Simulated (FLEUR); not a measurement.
# FeS2 (Marcasite): which magnetic order is lowest

Aim: find out whether FeS2 (Marcasite) carries moments, and which collinear order costs least.

Program: FLEUR MaX-R8.1. Level of theory: PBEsol; all-electron FLAPW, Dirac cores, scalar-relativistic bands. Results are calculated unless marked as measured.

Report form: the programs' logs are mostly left out.

The database entry behind the starting cell differs from later determinations by our own check (an axis about 0.6 % short against later determinations), so it need not match the best structure at ambient conditions.

**1. Starting point**

Symmetry: Pnnm, No. 58, orthorhombic system. Conventional cell: a = 4.440 Å, b = 5.390 Å, c = 3.370 Å, α = 90.00°, β = 90.00°, γ = 90.00°. Nearest to Fe lie 6 S at 2.21 to 2.24 Å. S has 3 Fe at 2.21 to 2.24 Å and 1 S at 2.25 Å nearest. Farther neighbours and most contacts between anions are not listed.

Coordinates:

```cif
data_structure
_symmetry_space_group_name_H-M 'P 1'
_symmetry_Int_Tables_number 1
_cell_length_a 4.4400
_cell_length_b 5.3900
_cell_length_c 3.3700
_cell_angle_alpha 90.000
_cell_angle_beta 90.000
_cell_angle_gamma 90.000
_cell_volume 80.65
loop_
_atom_site_label
_atom_site_type_symbol
_atom_site_fract_x
_atom_site_fract_y
_atom_site_fract_z
_atom_site_occupancy
Fe1 Fe 0.00000 0.00000 0.00000 1
Fe2 Fe 0.50000 0.50000 0.50000 1
S3 S 0.20300 0.37500 0.00000 1
S4 S 0.29700 0.87500 0.50000 1
S5 S 0.79700 0.62500 0.00000 1
S6 S 0.70300 0.12500 0.50000 1
```

**2. Run 1 (ferro ++)**

The parallel start comes first: it shows whether parallel moments hold.

inpgen writes inp.xml from crystal.txt; cutoffs, mixing, functional, smearing and local orbitals are then set in the file. The k list default-1 (kpts.xml, not shown) is a Γ-centred 6×6×6 mesh; where the ranks do not divide the number of points, some are split in two of half the weight.

The input, inp.xml:

```
<?xml version="1.0" encoding="UTF-8" standalone="no"?>
<fleurInput fleurInputVersion="0.39">
   <comment>
      FeS2
   </comment>
   <calculationSetup>
      <cutoffs Kmax="4.4" Gmax="13.2" GmaxXC="13.2" numbands="0"/>
      <scfLoop itmax="130" minDistance="0.00002" maxIterBroyd="15" imix="Anderson" alpha="0.05" precondParam="0.0" spinf="2.0" sdNocoIR="T"/>
      <coreElectrons ctail="T" frcor="F" kcrel="0" coretail_lmax="0"/>
      <xcFunctional name="PBEs" relativisticCorrections="F"/>
      <magnetism jspins="2"/>
      <soc l_soc="F" theta="0.0" phi="0.0" spav="F"/>
      <expertModes spex="0" secvar="F"/>
      <geometryOptimization l_f="F" forcealpha="1.0" forcemix="BFGS" epsdisp="0.00001" epsforce="0.00001"/>
      <ldaU l_linMix="F" mixParam="0.05" spinf="1.0"/>
   </calculationSetup>
   <cell>
      <bzIntegration valenceElectrons="56.0" mode="hist" fermiSmearingEnergy="0.00293995">
         <kPointListSelection listName="default-1"/>
         <xi:include xmlns:xi="http://www.w3.org/2001/XInclude" href="kpts.xml"> </xi:include>
      </bzIntegration>
      <xi:include xmlns:xi="http://www.w3.org/2001/XInclude" href="sym.xml"> </xi:include>
      <bulkLattice scale="1.0">
         <bravaisMatrix>
            <row-1>    8.3903839932240007     0.0000000000000000     0.0000000000000000</row-1>
            <row-2>    0.0000000000000000    10.1856238115939988     0.0000000000000000</row-2>
            <row-3>    0.0000000000000000     0.0000000000000000     6.3683770399019997</row-3>
         </bravaisMatrix>
      </bulkLattice>
   </cell>
   <atomSpecies>
      <species name="Iron (Fe) 4.000" element="Fe" atomicNumber="26">
         <mtSphere radius="2.47" gridPoints="817" logIncrement="0.015"/>
         <atomicCutoffs lmax="10" lnonsphr="8"/>
         <electronConfig flipSpins="F">
            <coreConfig>(1s1/2) (2s1/2) (2p1/2) (2p3/2)</coreConfig>
            <valenceConfig>(3s1/2) (3p1/2) (3p3/2) (4s1/2) (3d3/2) (3d5/2)</valenceConfig>
            <stateOccupation state="(3d3/2)" spinUp="2.0" spinDown="0.4"/>
            <stateOccupation state="(3d5/2)" spinUp="3.0" spinDown="0.6"/>
         </electronConfig>
         <energyParameters s="4" p="4" d="3" f="4"/>
         <lo type="SCLO" l="0" n="3" eDeriv="0"/>
         <lo type="SCLO" l="1" n="3" eDeriv="0"/>
      </species>
      <species name="Sulfur (S)" element="S" atomicNumber="16">
         <mtSphere radius="1.61" gridPoints="533" logIncrement="0.021"/>
         <atomicCutoffs lmax="6" lnonsphr="4"/>
         <electronConfig flipSpins="F">
            <coreConfig>(1s1/2) (2s1/2) (2p1/2) (2p3/2)</coreConfig>
            <valenceConfig>(3s1/2) (3p1/2) (3p3/2)</valenceConfig>
            <stateOccupation state="(3p1/2)" spinUp="0.666667" spinDown="0.666667"/>
            <stateOccupation state="(3p3/2)" spinUp="1.333333" spinDown="1.333333"/>
         </electronConfig>
         <energyParameters s="3" p="3" d="3" f="4"/>
      </species>
   </atomSpecies>
   <atomGroups>
      <atomGroup species="Iron (Fe) 4.000">
         <relPos label="                   1">.0000000000 .0000000000 .0000000000</relPos>
         <relPos label="                   2">1.000/2.000 1.000/2.000 1.000/2.000</relPos>
         <force calculate="T" relaxXYZ="TTT"/>
      </atomGroup>
      <atomGroup species="Sulfur (S)">
         <relPos label="                   3">.2030000000 3.000/8.000 .0000000000</relPos>
         <relPos label="                   4">.2970000000 -1.000/8.000 1.000/2.000</relPos>
         <relPos label="                   5">-.2030000000 -3.000/8.000 .0000000000</relPos>
         <relPos label="                   6">-.2970000000 1.000/8.000 1.000/2.000</relPos>
         <force calculate="T" relaxXYZ="TTT"/>
      </atomGroup>
   </atomGroups>
   <output dos="F" band="F" slice="F">
      <bandDOS minEnergy="-.5*Htr" maxEnergy="0.5*Htr" sigma="0.015" storeEVData="T"/>
      <plotting iplot="0" polar="F">
         <plot TwoD="T" vec1="  1.0  0.0  0.0" vec2="  0.0  1.0  0.0" vec3="  0.0  0.0  1.0" zero="  0.0  0.0  0.0" file="plot"/>
      </plotting>
      <moessbauerParams electricFieldGradient="F" isomerShift="F" coreHyperfine="F" valenceHyperfine="F"/>
   </output>
</fleurInput>
```

The input, crystal.txt:

```
FeS2
&input film=F cartesian=F /
4.44000000000  0.00000000000  0.00000000000
0.00000000000  5.39000000000  0.00000000000
0.00000000000  0.00000000000  3.37000000000
1.8897261246
1.0 1.0 1.0

6
26 0.00000000000  0.00000000000  0.00000000000 : 4.000
26 0.50000000000  0.50000000000  0.50000000000 : 4.000
16 0.20300000000  0.37500000000  0.00000000000
16 0.29700000000  0.87500000000  0.50000000000
16 0.79700000000  0.62500000000  0.00000000000
16 0.70300000000  0.12500000000  0.50000000000

&kpt div1=6 div2=6 div3=6 gamma=T /
```

Run with:

```
OMP_NUM_THREADS=1 inpgen -f crystal.txt > inpgen.log  # inp.xml is then edited as shown
OMP_NUM_THREADS=1 mpirun -n 4 fleur_MPI > fleur.log
```

The job ended after 4.2 min (4 MPI ranks of AMD EPYC 7R13 (Zen 3), shared host; peak memory 0.44 GiB).

The spin moment in the muffin-tin sphere vanishes on all atoms.

This step gave:

* free energy: -112592.6873 eV
* program's band gap on this mesh (in a metal only a level spacing): 0.8226 eV
* final state: non-magnetic

After 32 cycles the seed has died away: no moment is left.

**3. Run 2 (antiferro +-)**

Another pattern of signs weighs the neighbour shells otherwise.

inp.xml, as its differences from that of step 2:

```diff
@@ -44,2 +44,15 @@
       </species>
+      <species name="Iron (Fe) -4.000" element="Fe" atomicNumber="26">
+         <mtSphere radius="2.47" gridPoints="817" logIncrement="0.015"/>
+         <atomicCutoffs lmax="10" lnonsphr="8"/>
+         <electronConfig flipSpins="F">
+            <coreConfig>(1s1/2) (2s1/2) (2p1/2) (2p3/2)</coreConfig>
+            <valenceConfig>(3s1/2) (3p1/2) (3p3/2) (4s1/2) (3d3/2) (3d5/2)</valenceConfig>
+            <stateOccupation state="(3d3/2)" spinUp="0.4" spinDown="2.0"/>
+            <stateOccupation state="(3d5/2)" spinUp="0.6" spinDown="3.0"/>
+         </electronConfig>
+         <energyParameters s="4" p="4" d="3" f="4"/>
+         <lo type="SCLO" l="0" n="3" eDeriv="0"/>
+         <lo type="SCLO" l="1" n="3" eDeriv="0"/>
+      </species>
       <species name="Sulfur (S)" element="S" atomicNumber="16">
@@ -59,2 +72,5 @@
          <relPos label="                   1">.0000000000 .0000000000 .0000000000</relPos>
+         <force calculate="T" relaxXYZ="TTT"/>
+      </atomGroup>
+      <atomGroup species="Iron (Fe) -4.000">
          <relPos label="                   2">1.000/2.000 1.000/2.000 1.000/2.000</relPos>
@@ -64,4 +80,7 @@
          <relPos label="                   3">.2030000000 3.000/8.000 .0000000000</relPos>
+         <relPos label="                   5">-.2030000000 -3.000/8.000 .0000000000</relPos>
+         <force calculate="T" relaxXYZ="TTT"/>
+      </atomGroup>
+      <atomGroup species="Sulfur (S)">
          <relPos label="                   4">.2970000000 -1.000/8.000 1.000/2.000</relPos>
-         <relPos label="                   5">-.2030000000 -3.000/8.000 .0000000000</relPos>
          <relPos label="                   6">-.2970000000 1.000/8.000 1.000/2.000</relPos>
```

crystal.txt, as its differences from that of step 2:

```diff
@@ -10,3 +10,3 @@
 26 0.00000000000  0.00000000000  0.00000000000 : 4.000
-26 0.50000000000  0.50000000000  0.50000000000 : 4.000
+26 0.50000000000  0.50000000000  0.50000000000 : -4.000
 16 0.20300000000  0.37500000000  0.00000000000
```

It took 4.9 min on 4 MPI ranks; peak memory 0.56 GiB; 20 min of CPU time.

The spin moment in the muffin-tin sphere vanishes on all atoms.

Numbers from this step:

- free energy: -112592.6873 eV
- program's band gap on this mesh (in a metal only a level spacing): 0.8226 eV
- final state: non-magnetic

It ends in the same state without moments as the first start; the 1.4e-5 meV a seeded atom between them is numerical noise.

**4. Run 3 (no spin polarisation)**

A spinless run gives the zero against which the gain from the moments is read.

inp.xml, as its differences from that of step 3:

```diff
@@ -10,3 +10,3 @@
       <xcFunctional name="PBEs" relativisticCorrections="F"/>
-      <magnetism jspins="2"/>
+      <magnetism jspins="1"/>
       <soc l_soc="F" theta="0.0" phi="0.0" spav="F"/>
@@ -31,3 +31,3 @@
    <atomSpecies>
-      <species name="Iron (Fe) 4.000" element="Fe" atomicNumber="26">
+      <species name="Iron (Fe)" element="Fe" atomicNumber="26">
          <mtSphere radius="2.47" gridPoints="817" logIncrement="0.015"/>
@@ -37,17 +37,4 @@
             <valenceConfig>(3s1/2) (3p1/2) (3p3/2) (4s1/2) (3d3/2) (3d5/2)</valenceConfig>
-            <stateOccupation state="(3d3/2)" spinUp="2.0" spinDown="0.4"/>
-            <stateOccupation state="(3d5/2)" spinUp="3.0" spinDown="0.6"/>
-         </electronConfig>
-         <energyParameters s="4" p="4" d="3" f="4"/>
-         <lo type="SCLO" l="0" n="3" eDeriv="0"/>
-         <lo type="SCLO" l="1" n="3" eDeriv="0"/>
-      </species>
-      <species name="Iron (Fe) -4.000" element="Fe" atomicNumber="26">
-         <mtSphere radius="2.47" gridPoints="817" logIncrement="0.015"/>
-         <atomicCutoffs lmax="10" lnonsphr="8"/>
-         <electronConfig flipSpins="F">
-            <coreConfig>(1s1/2) (2s1/2) (2p1/2) (2p3/2)</coreConfig>
-            <valenceConfig>(3s1/2) (3p1/2) (3p3/2) (4s1/2) (3d3/2) (3d5/2)</valenceConfig>
-            <stateOccupation state="(3d3/2)" spinUp="0.4" spinDown="2.0"/>
-            <stateOccupation state="(3d5/2)" spinUp="0.6" spinDown="3.0"/>
+            <stateOccupation state="(3d3/2)" spinUp="1.200000" spinDown="1.200000"/>
+            <stateOccupation state="(3d5/2)" spinUp="1.800000" spinDown="1.800000"/>
          </electronConfig>
@@ -70,7 +57,4 @@
    <atomGroups>
-      <atomGroup species="Iron (Fe) 4.000">
+      <atomGroup species="Iron (Fe)">
          <relPos label="                   1">.0000000000 .0000000000 .0000000000</relPos>
-         <force calculate="T" relaxXYZ="TTT"/>
-      </atomGroup>
-      <atomGroup species="Iron (Fe) -4.000">
          <relPos label="                   2">1.000/2.000 1.000/2.000 1.000/2.000</relPos>
@@ -80,7 +64,4 @@
          <relPos label="                   3">.2030000000 3.000/8.000 .0000000000</relPos>
+         <relPos label="                   4">.2970000000 -1.000/8.000 1.000/2.000</relPos>
          <relPos label="                   5">-.2030000000 -3.000/8.000 .0000000000</relPos>
-         <force calculate="T" relaxXYZ="TTT"/>
-      </atomGroup>
-      <atomGroup species="Sulfur (S)">
-         <relPos label="                   4">.2970000000 -1.000/8.000 1.000/2.000</relPos>
          <relPos label="                   6">-.2970000000 1.000/8.000 1.000/2.000</relPos>
```

crystal.txt, as its differences from that of step 3:

```diff
@@ -9,4 +9,4 @@
 6
-26 0.00000000000  0.00000000000  0.00000000000 : 4.000
-26 0.50000000000  0.50000000000  0.50000000000 : -4.000
+26 0.00000000000  0.00000000000  0.00000000000
+26 0.50000000000  0.50000000000  0.50000000000
 16 0.20300000000  0.37500000000  0.00000000000
```

Elapsed: 77 s, on 4 MPI ranks; peak memory 0.36 GiB; 5.1 min of CPU time.

Numbers from this step:

```
free energy                                                       : -112592.6873 eV
program's band gap on this mesh (in a metal only a level spacing) : 0.8226 eV
final state                                                       : non-magnetic (no spin polarisation)
```

It ends in the same state without moments as the first start; the 1.3e-4 meV a seeded atom between them is numerical noise.

**5. Ranking**

Free energies are divided by the number of seeded atoms.

Orders:

| start | final state | typed order kept | energy over the lowest (meV a seeded atom) | largest sphere moment (μB) | net moment (μB a primitive cell) | mesh matched | CPU time (s) |
| --- | --- | --- | --- | --- | --- | --- | --- |
| ferro ++ | non-magnetic | no | 0 | 0 | 0 | yes | 993.8 |
| antiferro +- | non-magnetic | no | 0 | 0 | 0 | yes | 1173 |
| no spin polarisation | non-magnetic | - | 1.42e-4 | 0 | 0 | yes | 306.2 |

**6. Summary of results**

```
lowest state found       : non-magnetic (typed antiferro +-)
largest site spin moment : 0 μB
```

In words: The lowest state carries no moment above 0.15 μB, and no start kept one. This is the lowest of 3 finished starts, no proof of the ground state.

[Logs and program files are shortened in this print: banners, set-up blocks, solver, clock and traceback lines can be left out without a mark of their own.]

[Logs are printed without paths, hosts, clocks, repeated set-up lines and the standing remarks that a program may print on its own settings, such as how far it seeks lower states.]

[Hosts, paths, dates, database ids (printed as entryN), source tags and the programs' standing remarks are cut or masked in the printed files.]

[Where a cell is said to come from a database of computed structures, the database is the Materials Project.]
